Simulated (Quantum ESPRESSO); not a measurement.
# ZnO (zincite): band edges against volume, part 2 of 3

How do the gap and the masses of ZnO (zincite) follow its volume? The cell was relaxed beforehand at this level; its volume lies 0.9 % under that of the starting entry.

Quantum ESPRESSO 7.5; DFT PBEsol, scalar-relativistic, plane waves, GBRV ultrasoft pseudopotentials.

So far, gap (eV): step 4 (band edges, V/V0 = 1) 0.722; step 6 (cell volume -2.0 %) 0.750; step 8 (cell volume +2.0 %) 0.694.

## 9. Cell, V/V0 = 0.96

The cell differs from the one that the last finished run ended in (a 3.252 → 3.187 Å, b 3.252 → 3.187 Å, c 5.250 → 5.145 Å).

File relax.in:

```
 &control
    calculation='vc-relax',
    prefix='x',
    outdir='./tmp',
    pseudo_dir='./pseudo',
    tprnfor=.true.,
    tstress=.true.,
    forc_conv_thr=1.5d-04,
    etot_conv_thr=1.0d-06,
    nstep=40,
 /
 &system
    ibrav=0,
    nat=4,
    ntyp=2,
    ecutwfc=45.0,
    ecutrho=270.0,
    occupations='smearing',
    smearing='gaussian',
    degauss=0.001,
 /
 &electrons
    conv_thr=1.0d-10,
    mixing_beta=0.7,
    electron_maxstep=100,
 /
 &ions
 /
 &cell
    press_conv_thr=0.1,
    cell_dofree='shape',
 /
ATOMIC_SPECIES
 Zn     65.3800  Zn.upf
 O      15.9990  O.upf
CELL_PARAMETERS angstrom
     3.187181333    0.000000000    0.000000000
    -1.593590667    2.760180001    0.000000000
     0.000000000    0.000000000    5.145309137
ATOMIC_POSITIONS crystal
 Zn     0.333333333   0.666666667   0.500039967
 Zn     0.666666667   0.333333333   0.000039967
 O      0.666666667   0.333333333   0.378970033
 O      0.333333333   0.666666667   0.878970033
K_POINTS automatic
 9 9 4 0 0 0
```

Started as:

```
$ OMP_NUM_THREADS=1 mpirun -n 4 pw.x -nk 4 -in relax.in > relax.out
```

The log of the run:

```text
[banner, memory and clock lines left out]
Program PWSCF v.7.5

     Message from routine setup:
     using ibrav=0 with symmetry is DISCOURAGED, use correct ibrav instead

     G-vector sticks info

     bravais-lattice index     =            0
     lattice parameter (alat)  =       6.0229  a.u.
     unit-cell volume          =     305.4585 (a.u.)^3
     number of atoms/cell      =            4
     number of atomic types    =            2
[...]
atom    4 type  2   force =    -0.00000000   -0.00000000    0.00001712

     Total force =     0.000034     Total SCF correction =     0.000000

     Computing stress (Cartesian axis) and pressure

          total   stress  (Ry/bohr**3)                   (kbar)     P=       66.15
[...]
0.00000000   0.00044973  -0.00000000            0.00       66.16       -0.00
   0.00000000   0.00000000   0.00044948            0.00        0.00       66.12

     XML data file, charge density, pseudopotentials, collected wavefunctions
[key lines of the parts left out:]
!    total energy              =    -987.06986488 Ry
the Fermi energy is    10.1959 ev
convergence has been achieved in  11 iterations
```

Wall time 25 s (4 MPI ranks of Arm Neoverse V1, shared host); peak memory 0.39 GiB.

Little changed from the start: no atom moved by 0.005 Å and no cell edge by 0.1 %.

The pressure is 6.61 GPa.

## 10. Band edges, V/V0 = 0.96

File bands.in:

```
 &control
  verbosity = 'high'
    calculation='bands',
    prefix='x',
    outdir='./tmp',
    pseudo_dir='./pseudo',
 /
 &system
  nbnd = 36
    ibrav=0,
    nat=4,
    ntyp=2,
    ecutwfc=45.0,
    ecutrho=270.0,
    occupations='smearing',
    smearing='gaussian',
    degauss=0.001,
 /
 &electrons
  diago_full_acc = .true.
  diago_thr_init = 1.0d-9
    conv_thr=1.0d-10,
    mixing_beta=0.7,
    electron_maxstep=100,
 /
  ATOMIC_SPECIES
 Zn     65.3800  Zn.upf
 O      15.9990  O.upf
CELL_PARAMETERS angstrom
     3.187363658    0.000000000    0.000000000
    -1.593681830    2.760337899    0.000000000
     0.000000000    0.000000000    5.144720504
ATOMIC_POSITIONS crystal
 Zn     0.333333333   0.666666667   0.500053399
 Zn     0.666666667   0.333333333   0.000053399
 O      0.666666667   0.333333333   0.378956601
 O      0.333333333   0.666666667   0.878956601
K_POINTS crystal
 106
   0.000000000  0.000000000  0.000000000 1
   0.004058277 -0.002029139  0.000000000 1
   0.000000000  0.003514571  0.000000000 1
   0.000000000  0.000000000  0.006550462 1
   0.002869636  0.001050359  0.000000000 1
   0.002869636 -0.003919995  0.000000000 1
   0.002869636 -0.001434818  0.004631876 1
   0.002869636 -0.001434818 -0.004631876 1
      [... 98 more points cut here ...]
```

Started as:

```
$ OMP_NUM_THREADS=1 mpirun -n 4 pw.x -nk 4 -in bands.in > bands.out
```

The log of the run:

```text
[banner, memory and clock lines left out]
Program PWSCF v.7.5

     Atomic positions and unit cell read from directory:
     ./tmp/x.save/
     Atomic positions from file used, from input discarded

     Message from routine setup:
     using ibrav=0 with symmetry is DISCOURAGED, use correct ibrav instead

     G-vector sticks info

     bravais-lattice index     =            0
     lattice parameter (alat)  =       6.0229  a.u.
     unit-cell volume          =     305.4585 (a.u.)^3
     number of atoms/cell      =            4
     number of atomic types    =            2
[...]
23.9446  23.9459  26.1475  27.8960

          k =-0.0000-0.0000 0.0041 (  1557 PWs)   bands (ev):

  -113.6549-113.6546 -68.0176 -68.0137 -68.0122 -68.0122 -68.0113 -68.0113
[...]
23.9453  23.9453  26.1483  27.8983

     [... levels at further points cut ...]
          k = 0.0088-0.0088-0.0088 (  1552 PWs)   bands (ev):

  -113.6549-113.6546 -68.0176 -68.0137 -68.0121 -68.0121 -68.0113 -68.0113
[...]
4.8689   4.8692   5.1072   5.1076   5.4032   8.6591   8.6620   9.4088
     9.5122   9.5245  10.3274  14.8615  17.7711  22.5830  22.6021  23.6624
    23.9334  23.9461  26.1527  27.8838

     XML data file, pseudopotentials, collected wavefunctions
```

Run time: 11 s. Hardware: 4 MPI ranks; peak memory 0.39 GiB.

Principal masses from central differences at 0.008 and 0.03 1/Å; none where several bands meet, where no mass tensor could be fitted or where the gap at the point is too small for a parabola; 0.04 and 0.08 1/Å away from Γ, extrapolated to zero step, since the plane-wave count jumps with k. Band extrema:

| band | point | k1 | k2 | k3 | valleys in the zone | degeneracy | E - E_VBM (eV) | direct gap there (eV) | m1 (m_e) | m2 (m_e) | m3 (m_e) | DOS mass of one valley (m_e) | conductivity mass (m_e) | non-parabolicity (1/eV) |
| --- | --- | --- | --- | --- | --- | --- | --- | --- | --- | --- | --- | --- | --- | --- |
| conduction | Γ | 0 | 0 | 0 | 1 | 1 | 0.7786 | 0.7786 | 0.145 | 0.145 | 0.148 | 0.146 | 0.146 | - |
| valence | Γ | 0 | 0 | 0 | 1 | 2 | 0 | 0.7786 | - | - | - | - | - | - |

The gap is 0.779 eV, +57 meV against the first member of the series.

## 11. Cell, V/V0 = 1.04

The cell differs from the one that the last finished run ended in (a 3.187 → 3.273 Å, b 3.187 → 3.273 Å, c 5.145 → 5.284 Å).

Edit relax.in of step 9 so:

```diff
@@ -36,5 +36,5 @@
 CELL_PARAMETERS angstrom
-     3.187181333    0.000000000    0.000000000
-    -1.593590667    2.760180001    0.000000000
-     0.000000000    0.000000000    5.145309137
+     3.273362795    0.000000000    0.000000000
+    -1.636681398    2.834815336    0.000000000
+     0.000000000    0.000000000    5.284438422
 ATOMIC_POSITIONS crystal
```

Started as:

```
$ OMP_NUM_THREADS=1 mpirun -n 4 pw.x -nk 4 -in relax.in > relax.out
```

The log of the run:

```text
[banner, memory and clock lines left out]
Program PWSCF v.7.5

     Message from routine setup:
     using ibrav=0 with symmetry is DISCOURAGED, use correct ibrav instead

     G-vector sticks info

     bravais-lattice index     =            0
     lattice parameter (alat)  =       6.1858  a.u.
     unit-cell volume          =     330.9134 (a.u.)^3
     number of atoms/cell      =            4
     number of atomic types    =            2
[...]
Total force =     0.000151     Total SCF correction =     0.000000

     Computing stress (Cartesian axis) and pressure

          total   stress  (Ry/bohr**3)                   (kbar)     P=      -52.55
  -0.00035753  -0.00000000  -0.00000000          -52.59       -0.00       -0.00
  -0.00000000  -0.00035753  -0.00000000           -0.00      -52.59       -0.00
   0.00000000   0.00000000  -0.00035663            0.00        0.00      -52.46

     XML data file, charge density, pseudopotentials, collected wavefunctions
[key lines of the parts left out:]
!    total energy              =    -987.07141678 Ry
the Fermi energy is     8.4849 ev
convergence has been achieved in  11 iterations
```

It took 23 s on 4 MPI ranks; peak memory 0.39 GiB.

The pressure is -5.25 GPa.

## 12. Band edges, V/V0 = 1.04

File bands.in:

```
 &control
  verbosity = 'high'
    calculation='bands',
    prefix='x',
    outdir='./tmp',
    pseudo_dir='./pseudo',
 /
 &system
  nbnd = 36
    ibrav=0,
    nat=4,
    ntyp=2,
    ecutwfc=45.0,
    ecutrho=270.0,
    occupations='smearing',
    smearing='gaussian',
    degauss=0.001,
 /
 &electrons
  diago_full_acc = .true.
  diago_thr_init = 1.0d-9
    conv_thr=1.0d-10,
    mixing_beta=0.7,
    electron_maxstep=100,
 /
  ATOMIC_SPECIES
 Zn     65.3800  Zn.upf
 O      15.9990  O.upf
CELL_PARAMETERS angstrom
     3.273362795    0.000000000    0.000000000
    -1.636681398    2.834815336    0.000000000
     0.000000000    0.000000000    5.284438422
ATOMIC_POSITIONS crystal
 Zn     0.333333333   0.666666667   0.500039967
 Zn     0.666666667   0.333333333   0.000039967
 O      0.666666667   0.333333333   0.378970033
 O      0.333333333   0.666666667   0.878970033
K_POINTS crystal
 106
   0.000000000  0.000000000  0.000000000 1
   0.004167775 -0.002083887  0.000000000 1
   0.000000000  0.003609399  0.000000000 1
   0.000000000  0.000000000  0.006728356 1
   0.002947062  0.001078700  0.000000000 1
   0.002947062 -0.004025761  0.000000000 1
   0.002947062 -0.001473531  0.004757666 1
   0.002947062 -0.001473531 -0.004757666 1
      [... 98 more points cut here ...]
```

Started as:

```
$ OMP_NUM_THREADS=1 mpirun -n 4 pw.x -nk 4 -in bands.in > bands.out
```

The log of the run:

```text
[banner, memory and clock lines left out]
Program PWSCF v.7.5

     Atomic positions and unit cell read from directory:
     ./tmp/x.save/

     Message from routine setup:
     using ibrav=0 with symmetry is DISCOURAGED, use correct ibrav instead

     G-vector sticks info

     bravais-lattice index     =            0
     lattice parameter (alat)  =       6.1858  a.u.
     unit-cell volume          =     330.9134 (a.u.)^3
     number of atoms/cell      =            4
     number of atomic types    =            2
     number of electrons       =        52.00
[...]
22.0592  22.0605  24.3832  26.0425

          k = 0.0000 0.0000 0.0042 (  1725 PWs)   bands (ev):

  -114.8872-114.8870 -69.2452 -69.2429 -69.2408 -69.2408 -69.2404 -69.2404
[...]
22.0600  22.0600  24.3837  26.0446

     [... levels at further points cut ...]
          k = 0.0090-0.0090-0.0090 (  1726 PWs)   bands (ev):

  -114.8872-114.8870 -69.2453 -69.2429 -69.2408 -69.2408 -69.2404 -69.2404
[...]
3.6818   3.6820   3.8799   3.8804   4.1487   7.4041   7.4071   8.0836
     8.1608   8.1746   8.8684  13.2207  16.1586  20.8304  20.8486  21.8451
    22.0481  22.0606  24.3879  26.0318

     XML data file, pseudopotentials, collected wavefunctions
```

Wall time 16 s (4 MPI ranks); peak memory 0.39 GiB.

Principal masses from central differences at 0.008 and 0.03 1/Å; none where several bands meet, where no mass tensor could be fitted or where the gap at the point is too small for a parabola; 0.04 and 0.08 1/Å away from Γ, extrapolated to zero step, since the plane-wave count jumps with k. Band extrema:

| band | point | k1 | k2 | k3 | valleys in the zone | degeneracy | E - E_VBM (eV) | direct gap there (eV) | m1 (m_e) | m2 (m_e) | m3 (m_e) | DOS mass of one valley (m_e) | conductivity mass (m_e) | non-parabolicity (1/eV) |
| --- | --- | --- | --- | --- | --- | --- | --- | --- | --- | --- | --- | --- | --- | --- |
| conduction | Γ | 0 | 0 | 0 | 1 | 1 | 0.666 | 0.666 | 0.124 | 0.124 | 0.127 | 0.125 | 0.125 | - |
| valence | Γ | 0 | 0 | 0 | 1 | 2 | 0 | 0.666 | - | - | - | - | - | - |

The gap is 0.666 eV, -56 meV against the first member of the series.

## 13. Cell, V/V0 = 0.94

The cell differs from the one that the last finished run ended in (a 3.273 → 3.165 Å, b 3.273 → 3.165 Å, c 5.284 → 5.109 Å).

Edit relax.in of step 11 so:

```diff
@@ -36,5 +36,5 @@
 CELL_PARAMETERS angstrom
-     3.273362795    0.000000000    0.000000000
-    -1.636681398    2.834815336    0.000000000
-     0.000000000    0.000000000    5.284438422
+     3.164892623    0.000000000    0.000000000
+    -1.582446311    2.740877412    0.000000000
+     0.000000000    0.000000000    5.109326777
 ATOMIC_POSITIONS crystal
```

Started as:

```
$ OMP_NUM_THREADS=1 mpirun -n 4 pw.x -nk 4 -in relax.in > relax.out
```

The log of the run:

```text
[banner, memory and clock lines left out]
Program PWSCF v.7.5

     Message from routine setup:
     using ibrav=0 with symmetry is DISCOURAGED, use correct ibrav instead

     G-vector sticks info

     bravais-lattice index     =            0
     lattice parameter (alat)  =       5.9808  a.u.
     unit-cell volume          =     299.0948 (a.u.)^3
     number of atoms/cell      =            4
     number of atomic types    =            2
[...]
atom    4 type  2   force =     0.00000000    0.00000000    0.00000492

     Total force =     0.000010     Total SCF correction =     0.000000

     Computing stress (Cartesian axis) and pressure

          total   stress  (Ry/bohr**3)                   (kbar)     P=      104.87
[...]
-0.00000000   0.00071291   0.00000000           -0.00      104.87        0.00
   0.00000000   0.00000000   0.00071288            0.00        0.00      104.87

     XML data file, charge density, pseudopotentials, collected wavefunctions
[key lines of the parts left out:]
!    total energy              =    -987.06588973 Ry
the Fermi energy is    10.1297 ev
convergence has been achieved in  11 iterations
```

Elapsed: 25 s, on 4 MPI ranks; peak memory 0.39 GiB.

The pressure is 10.49 GPa.

## 14. Band edges, V/V0 = 0.94

File bands.in:

```
 &control
  verbosity = 'high'
    calculation='bands',
    prefix='x',
    outdir='./tmp',
    pseudo_dir='./pseudo',
 /
 &system
  nbnd = 36
    ibrav=0,
    nat=4,
    ntyp=2,
    ecutwfc=45.0,
    ecutrho=270.0,
    occupations='smearing',
    smearing='gaussian',
    degauss=0.001,
 /
 &electrons
  diago_full_acc = .true.
  diago_thr_init = 1.0d-9
    conv_thr=1.0d-10,
    mixing_beta=0.7,
    electron_maxstep=100,
 /
  ATOMIC_SPECIES
 Zn     65.3800  Zn.upf
 O      15.9990  O.upf
CELL_PARAMETERS angstrom
     3.165099929    0.000000000    0.000000000
    -1.582549964    2.741056944    0.000000000
     0.000000000    0.000000000    5.108657503
ATOMIC_POSITIONS crystal
 Zn     0.333333333   0.666666667   0.500061780
 Zn     0.666666667   0.333333333   0.000061780
 O      0.666666667   0.333333333   0.378948220
 O      0.333333333   0.666666667   0.878948220
K_POINTS crystal
 106
   0.000000000  0.000000000  0.000000000 1
   0.004029930 -0.002014965  0.000000000 1
   0.000000000  0.003490022  0.000000000 1
   0.000000000  0.000000000  0.006504545 1
   0.002849591  0.001043023  0.000000000 1
   0.002849591 -0.003892614  0.000000000 1
   0.002849591 -0.001424796  0.004599408 1
   0.002849591 -0.001424796 -0.004599408 1
      [... 98 more points cut here ...]
```

Started as:

```
$ OMP_NUM_THREADS=1 mpirun -n 4 pw.x -nk 4 -in bands.in > bands.out
```

The log of the run:

```text
[banner, memory and clock lines left out]
Program PWSCF v.7.5

     Atomic positions and unit cell read from directory:
     ./tmp/x.save/
     Atomic positions from file used, from input discarded

     Message from routine setup:
     using ibrav=0 with symmetry is DISCOURAGED, use correct ibrav instead

     G-vector sticks info

     bravais-lattice index     =            0
     lattice parameter (alat)  =       5.9808  a.u.
     unit-cell volume          =     299.0948 (a.u.)^3
     number of atoms/cell      =            4
     number of atomic types    =            2
[...]
24.4613  24.4627  26.6344  28.4053

          k = 0.0000 0.0000 0.0040 (  1533 PWs)   bands (ev):

  -113.3189-113.3186 -67.6832 -67.6788 -67.6774 -67.6774 -67.6764 -67.6764
[...]
24.4621  24.4621  26.6352  28.4076

     [... levels at further points cut ...]
          k = 0.0087-0.0087-0.0087 (  1533 PWs)   bands (ev):

  -113.3189-113.3186 -67.6832 -67.6788 -67.6774 -67.6774 -67.6764 -67.6764
[...]
5.1919   5.1921   5.4418   5.4421   5.7474   9.0090   9.0119   9.7776
     9.8889   9.9007  10.7318  15.3134  18.2155  23.0643  23.0837  24.1570
    24.4501  24.4629  26.6396  28.3926

     XML data file, pseudopotentials, collected wavefunctions
```

Run time: 11 s. Hardware: 4 MPI ranks; peak memory 0.39 GiB.

Principal masses from central differences at 0.008 and 0.03 1/Å; none where several bands meet, where no mass tensor could be fitted or where the gap at the point is too small for a parabola; 0.04 and 0.08 1/Å away from Γ, extrapolated to zero step, since the plane-wave count jumps with k. Band extrema:

| band | point | k1 | k2 | k3 | valleys in the zone | degeneracy | E - E_VBM (eV) | direct gap there (eV) | m1 (m_e) | m2 (m_e) | m3 (m_e) | DOS mass of one valley (m_e) | conductivity mass (m_e) | non-parabolicity (1/eV) |
| --- | --- | --- | --- | --- | --- | --- | --- | --- | --- | --- | --- | --- | --- | --- |
| conduction | Γ | 0 | 0 | 0 | 1 | 1 | 0.8075 | 0.8075 | 0.15 | 0.15 | 0.153 | 0.151 | 0.151 | - |
| valence | Γ | 0 | 0 | 0 | 1 | 2 | 0 | 0.8075 | - | - | - | - | - | - |

The gap is 0.807 eV, +86 meV against the first member of the series.

## 15. Cell, V/V0 = 1.06

The cell differs from the one that the last finished run ended in (a 3.165 → 3.294 Å, b 3.165 → 3.294 Å, c 5.109 → 5.318 Å).

Edit relax.in of step 13 so:

```diff
@@ -36,5 +36,5 @@
 CELL_PARAMETERS angstrom
-     3.164892623    0.000000000    0.000000000
-    -1.582446311    2.740877412    0.000000000
-     0.000000000    0.000000000    5.109326777
+     3.294212802    0.000000000    0.000000000
+    -1.647106401    2.852871972    0.000000000
+     0.000000000    0.000000000    5.318098173
 ATOMIC_POSITIONS crystal
```

Started as:

```
$ OMP_NUM_THREADS=1 mpirun -n 4 pw.x -nk 4 -in relax.in > relax.out
```

The log of the run:

```text
[banner, memory and clock lines left out]
Program PWSCF v.7.5

     Message from routine setup:
     using ibrav=0 with symmetry is DISCOURAGED, use correct ibrav instead

     G-vector sticks info

     bravais-lattice index     =            0
     lattice parameter (alat)  =       6.2252  a.u.
     unit-cell volume          =     337.2771 (a.u.)^3
     number of atoms/cell      =            4
     number of atomic types    =            2
[...]
atom    4 type  2   force =    -0.00000000    0.00000000    0.00006784

     Total force =     0.000136     Total SCF correction =     0.000000

     Computing stress (Cartesian axis) and pressure

          total   stress  (Ry/bohr**3)                   (kbar)     P=      -74.96
[...]
0.00000000  -0.00050988   0.00000000            0.00      -75.01        0.00
  -0.00000000  -0.00000000  -0.00050892           -0.00       -0.00      -74.86

     XML data file, charge density, pseudopotentials, collected wavefunctions
[key lines of the parts left out:]
!    total energy              =    -987.06891047 Ry
the Fermi energy is     8.0937 ev
convergence has been achieved in  11 iterations
```

Run time: 28 s. Hardware: 4 MPI ranks; peak memory 0.39 GiB; 1.8 min of CPU time.

The pressure is -7.50 GPa.

[end of part 2 of 3]

[Launcher and loader lines and one remark on files are left out of these logs.]

[Logs are printed without paths, hosts, clocks, repeated set-up lines and the standing remarks that a program may print on its own settings, such as how far it seeks lower states.]

[Hosts, paths, dates, database ids (printed as entryN), source tags and the programs' standing remarks are cut or masked in the printed files.]
